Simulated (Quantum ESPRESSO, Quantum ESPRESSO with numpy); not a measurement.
# Carriers in PbS (Galena), part 4 of 4

How do electrons and holes move in PbS (Galena)? Find the band edges, their curvature and the transport coefficients against doping.

Quantum ESPRESSO 7.5; DFT PBE, scalar-relativistic, plane waves, PseudoDojo norm-conserving pseudopotentials, table sr-pbe-0.4.1-standard.

So far, gap on the ground-state mesh (eV): step 2 (a first look on a coarse mesh) 0.371; step 3 (ground state) 0.369.

The database entry behind the starting cell differs from later determinations by our own check (about 0.1 % short), so it need not match the best structure at ambient conditions.

### 6. Transport from the interpolated bands

Boltzmann transport with one relaxation time: doping only moves the chemical potential, and τ drops out of the Seebeck and Hall coefficients.

This step: DFT PBE, scalar-relativistic, plane waves, PseudoDojo norm-conserving pseudopotentials, table sr-pbe-0.4.1-standard (Quantum ESPRESSO with numpy post-processing).

Numbers from this step:

```
hole density-of-states mass at 300 K     : 0.351 m_e, all valleys
electron density-of-states mass at 300 K : 0.399 m_e, all valleys; rough where light
gap used                                 : 0.3691 eV
```

Rigid bands, constant relaxation time; rows that the mesh does not resolve are left out; x, y and z agree. Transport, by row, the first 40 of 47 rows:

```csv
T (K),"doping (cm^-3, + holes)",mu - E_VBM (eV),S x (uV/K),sigma/tau x (1/(Ω m s)),kappa_e/tau x (W/(m K s)),S² sigma/tau x (W/(m K² s)),"R_H, B along z (cm³/C)",Lorenz number (1e-8 V²/K²),conductivity mass (m_e),minority/majority carriers,mean S with tau ~ 1/DOS (uV/K)
300,-1.00e21,0.8904,-25.7,8.52e19,6.23e14,5.63e10,-0.00451,2.44,0.331,5.80e-18,-5
300,-3.00e20,0.6627,-40.9,3.16e19,2.29e14,5.29e10,-0.0181,2.42,0.268,1.30e-13,-10.8
300,-1.00e20,0.5313,-67,1.26e19,8.75e13,5.66e10,-0.0588,2.32,0.224,6.20e-11,-30.1
300,-3.00e19,0.4436,-118.7,4.35e18,2.79e13,6.13e10,-0.204,2.14,0.194,6.10e-9,-67.5
300,-1.00e19,0.3935,-189.2,1.56e18,9.29e12,5.58e10,-0.62,1.99,0.181,1.30e-7,-129.3
300,-3.00e18,0.3538,-282.8,4.83e17,2.75e12,3.86e10,-2.07,1.9,0.175,2.00e-6,-219.6
300,-1.00e18,0.3228,-374.4,1.62e17,9.16e11,2.28e10,-6.23,1.88,0.173,2.00e-5,-309.8
300,-1.00e17,0.2621,-567.3,1.64e16,1.23e11,5.28e9,-61.7,2.5,0.172,0.0021,-501.7
300,1.00e17,0.102,551.1,1.87e16,1.33e11,5.68e9,61.7,2.37,0.151,0.0021,488.8
300,1.00e18,0.0411,357.6,1.85e17,1.05e12,2.37e10,6.21,1.89,0.152,2.00e-5,295.5
300,3.00e18,0.0095,266.9,5.49e17,3.16e12,3.91e10,2.07,1.92,0.154,1.90e-6,206.2
300,3.00e19,-0.085,108.7,4.82e18,3.14e13,5.69e10,0.202,2.17,0.175,5.00e-9,54.9
300,1.00e20,-0.1762,62.8,1.34e19,9.43e13,5.27e10,0.0574,2.35,0.211,4.40e-11,19.7
300,3.00e20,-0.3025,42.9,3.18e19,2.36e14,5.86e10,0.0169,2.48,0.266,1.10e-13,1.5
300,1.00e21,-0.4765,46.7,8.44e19,6.61e14,1.84e11,0.00381,2.61,0.334,3.90e-17,-12
600,-1.00e21,0.881,-51.5,8.44e19,1.23e15,2.24e11,-0.00449,2.43,0.334,7.10e-10,-10.6
600,-3.00e20,0.6493,-81,3.09e19,4.35e14,2.03e11,-0.018,2.34,0.273,2.10e-7,-28.1
600,-1.00e20,0.511,-127.5,1.20e19,1.58e14,1.94e11,-0.0584,2.2,0.236,9.10e-6,-67
600,-3.00e19,0.4089,-202.5,3.95e18,4.96e13,1.62e11,-0.202,2.09,0.214,2.20e-4,-134.6
600,-1.00e19,0.3387,-283.5,1.38e18,1.92e13,1.11e11,-0.606,2.32,0.205,0.0025,-211.9
600,-3.00e18,0.2728,-350.4,4.44e17,1.44e13,5.45e10,-1.8,5.39,0.196,0.029,-276.4
600,-1.00e18,0.2239,-279.5,2.08e17,2.23e13,1.63e10,-2.63,17.9,-,0.19,-207.8
600,-1.00e17,0.1852,-20.5,1.58e17,2.82e13,66400000,0.0506,29.7,-,0.83,18.6
600,1.00e17,0.1755,60.9,1.60e17,2.80e13,5.92e8,1.1,29.2,-,0.83,84.2
600,1.00e18,0.1368,295.9,2.23e17,2.13e13,1.95e10,3.09,15.9,-,0.19,256.3
600,3.00e18,0.0877,344.6,4.87e17,1.43e13,5.78e10,1.85,4.89,0.179,0.029,273.2
600,1.00e19,0.0212,273.3,1.51e18,2.15e13,1.13e11,0.607,2.37,0.187,0.0025,196
600,3.00e19,-0.0503,194.7,4.27e18,5.70e13,1.62e11,0.201,2.22,0.198,2.10e-4,117.2
600,1.00e20,-0.1529,126.9,1.25e19,1.81e14,2.01e11,0.0572,2.42,0.226,8.60e-6,49.9
600,3.00e20,-0.2819,93.5,3.09e19,4.97e14,2.70e11,0.0168,2.69,0.274,2.40e-7,10.9
600,1.00e21,-0.455,84.6,8.36e19,1.29e15,5.99e11,0.00383,2.57,0.337,2.50e-9,-6.2
900,-1.00e21,0.8649,-77.5,8.31e19,1.81e15,5.00e11,-0.00443,2.42,0.339,5.80e-7,-17.9
900,-3.00e20,0.6265,-119.3,2.99e19,6.22e14,4.25e11,-0.0178,2.31,0.283,4.20e-5,-49.2
900,-1.00e20,0.4765,-178.1,1.12e19,2.29e14,3.56e11,-0.0573,2.27,0.251,8.70e-4,-102.5
900,-3.00e19,0.355,-250.7,3.69e18,1.08e14,2.32e11,-0.187,3.25,0.232,0.014,-171.4
900,-1.00e19,0.2689,-250.9,1.54e18,1.30e14,9.70e10,-0.373,9.36,-,0.11,-177.5
900,-3.00e18,0.2118,-116,1.02e18,1.75e14,1.38e10,-0.236,19,-,0.46,-73.9
900,-1.00e18,0.1916,-33.6,9.70e17,1.84e14,1.09e9,-0.0639,21,-,0.77,-13
900,-1.00e17,0.1823,7.3,9.64e17,1.85e14,52000000,0.0274,21.3,-,0.97,16.4
900,1.00e17,0.1802,16.5,9.65e17,1.85e14,2.62e8,0.0478,21.3,-,0.97,22.9
```

Mean of the diagonal. The Seebeck coefficient by p-type doping:

```csv
p-type doping (cm^-3),300 K (μV/K),600 K (μV/K),900 K (μV/K)
1.0e17,551,60.9,16.5
1.0e18,358,296,57.1
3.0e18,267,345,137
1.0e19,-,273,262
3.0e19,109,195,258
1.0e20,62.8,127,192
3.0e20,42.9,93.5,146
1.0e21,46.7,84.6,116
```

The density of states has structure finer than the step of the table below, so its rows give means over 0.1 eV, whole bins alone (the curve runs from -1.5 to 1.86 eV). Peaks (eV: height): -1.04: 2.79, 1.80: 1.08.

The density of states by energy, zero at the valence-band maximum; means over each step:

energy (eV), density of states (states/eV/cell) and a bar:
```
     -1.4       0.96 ##############
     -1.3       1.10 ################
     -1.2       1.31 ###################
     -1.1       1.87 ###########################
     -1.0       2.07 ##############################
     -0.9       1.22 ##################
     -0.8       0.95 ##############
     -0.7       0.80 ############
     -0.6       0.69 ##########
     -0.5       0.45 #######
     -0.4       0.20 ###
     -0.3       0.11 ##
     -0.2       0.06 #
     -0.1       0.03 
      0.0       0.01 
      0.1       0.00 
      0.2       0.00 
      0.3       0.00 
      0.4       0.01 
      0.5       0.05 #
      0.6       0.08 #
      0.7       0.12 ##
      0.8       0.17 ##
      0.9       0.23 ###
      1.0       0.30 ####
      1.1       0.39 ######
      1.2       0.51 #######
      1.3       0.68 ##########
      1.4       0.76 ###########
      1.5       0.84 ############
      1.6       0.92 #############
      1.7       0.99 ##############
      1.8       1.04 ###############
```

The hot, lightly doped rows show conduction by both carriers. Its onset is set by the gap, which a semilocal level does not get right.

Settings: bands on 20×20×20 points, 1607 star functions (5 a point), sums on 120×120×120; no shift of the gap.

The thermal density-of-states mass of electrons, 0.40 mₑ, agrees with 0.37 mₑ from the curvature and the valley count.

### 7. Outcome

```yaml
gap: 0.369 eV, direct
valence_band_maximum: L
conduction_band_minimum: L
electron_masses_m: 0.126, 0.157, 0.157
electron_valleys: 4
hole_masses_m: 0.119, 0.119, 0.146
hole_valleys: 4
seebeck_coefficient_at_300_k_n_type_1e19_cm_minus3_x_y_z: -189, -189, -189 µV/K
```

**Reading.** PbS (Galena) has a direct gap of 0.37 eV at this level, from L to L, with conductivity masses of 0.14 mₑ (from the curvature) for electrons and 0.13 mₑ for holes. At 1e20 cm⁻³ and 300 K the power factor over τ is about equal for electrons and holes. At low doping and high temperature, carriers excited across this gap cut the Seebeck coefficient and raise the Lorenz number. Between 1e17 and 1e18 cm⁻³ the Seebeck coefficient of holes falls by 193 µV/K, the (k/e) ln 10 = 198 µV/K a decade of a non-degenerate gas. Semilocal functionals usually give gaps that are too small, and light masses that are too light along with them. Spin–orbit coupling is left out, which can shift and split bands of the heavier elements.

Wall times in the study that this comes from, which may hold more runs than are used here (Quantum ESPRESSO's pw.x, PBE, PbS, 2 atoms, cutoff 62 Ry), all on 4 MPI ranks of Arm Neoverse V2, shared host:

| run | k-mesh | dense mesh | wall time |
| --- | --- | --- | --- |
| SCF | 6×6×6 | – | 3.2 s |
| SCF | 10×10×10 | – | 8.3 s |
| states at fixed density | 20×20×20 | 20×20×20 | 27 s |
| bands at fixed density | – | – | 14 s |

Each time is that of one step. Some steps read the files of earlier runs, which need not all be listed here.

[Launcher and loader lines and one remark on files are left out of these logs.]

[Logs are printed without paths, hosts, clocks, repeated set-up lines and the standing remarks that a program may print on its own settings, such as how far it seeks lower states.]

[Hosts, paths, dates, database ids (printed as entryN), source tags and the programs' standing remarks are cut or masked in the printed files.]
